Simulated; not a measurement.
Li2SiPbS4 (I-42m): refractive index against wavelength

The refractive index of Li2SiPbS4 (I-42m) along x below the direct gap (2.44 eV on the mesh) is read from one computed spectrum, n = √(Re ε). x, y and z are the Cartesian axes of the input cell.

Cell: a, b, c = 5.986, 5.986, 5.986 Å (primitive vectors), 8 atoms.

Method: PBE, independent particles, k-mesh 6×6×6 with interpolation inside its cells, Gaussian parameter 0.1 eV.

Launch of the response step: `dft run input.yaml --threads 4 --pin off --max-ram 8192MiB --backend cpu --events-out ev --progress --plain --runs-dir out`. The run took 59 s, on 4 threads of Arm Neoverse V2, on a shared host.

| wavelength (nm) | photon energy E (eV) | n |
| --- | --- | --- |
| 3000 | 0.413 | 2.7749 |
| 2000 | 0.620 | 2.7894 |
| 1550 | 0.800 | ? |
| 1310 | 0.946 | 2.8262 |
| 1064 | 1.165 | 2.8625 |
| 850 | 1.459 | 2.9306 |

In the single-oscillator model n² − 1 = E₀E_d/(E₀² − E²), so 1/(n² − 1) = E₀/E_d − E²/(E₀E_d) is linear in E².

Working, on the rows shown:

| x = E² (eV²) | y = 1/(n² − 1) |
| --- | --- |
| 0.170801 | 0.149252 |
| 0.384302 | 0.147476 |
| 0.895757 | 0.143115 |
| 1.35784 | 0.139007 |
| 2.12762 | 0.13178 |

Means: x̄ = 0.98727, ȳ = 0.14213. Σ(x − x̄)(y − ȳ) = -0.02209, Σ(x − x̄)² = 2.476. Slope = -0.02209 / 2.476 = -0.00892; intercept = ȳ − slope · x̄ = 0.15093. Turned back into n, the line misses the rows shown by at most 0.0017.

Q: What does the fit predict for the withheld row, and how well does it do?

A: At x = 0.63984 the line gives y = 0.14523, that is 2.8082. The run gave 2.8074, so the interpolation is off by 0.00078, 0.5 % of the range in the table.

Refitted with all rows, the slope is -0.008931 and the intercept 0.15096. These give E₀ = √(intercept/−slope) = 4.11 eV and E_d = E₀/intercept = 27.2 eV; E₀ is 1.7 times the direct gap. The electronic limit at long wavelengths, without lattice vibrations, is n = √(1 + 1/intercept) = 2.761. Excitons are left out and so are local fields. Spin-orbit coupling is left out.
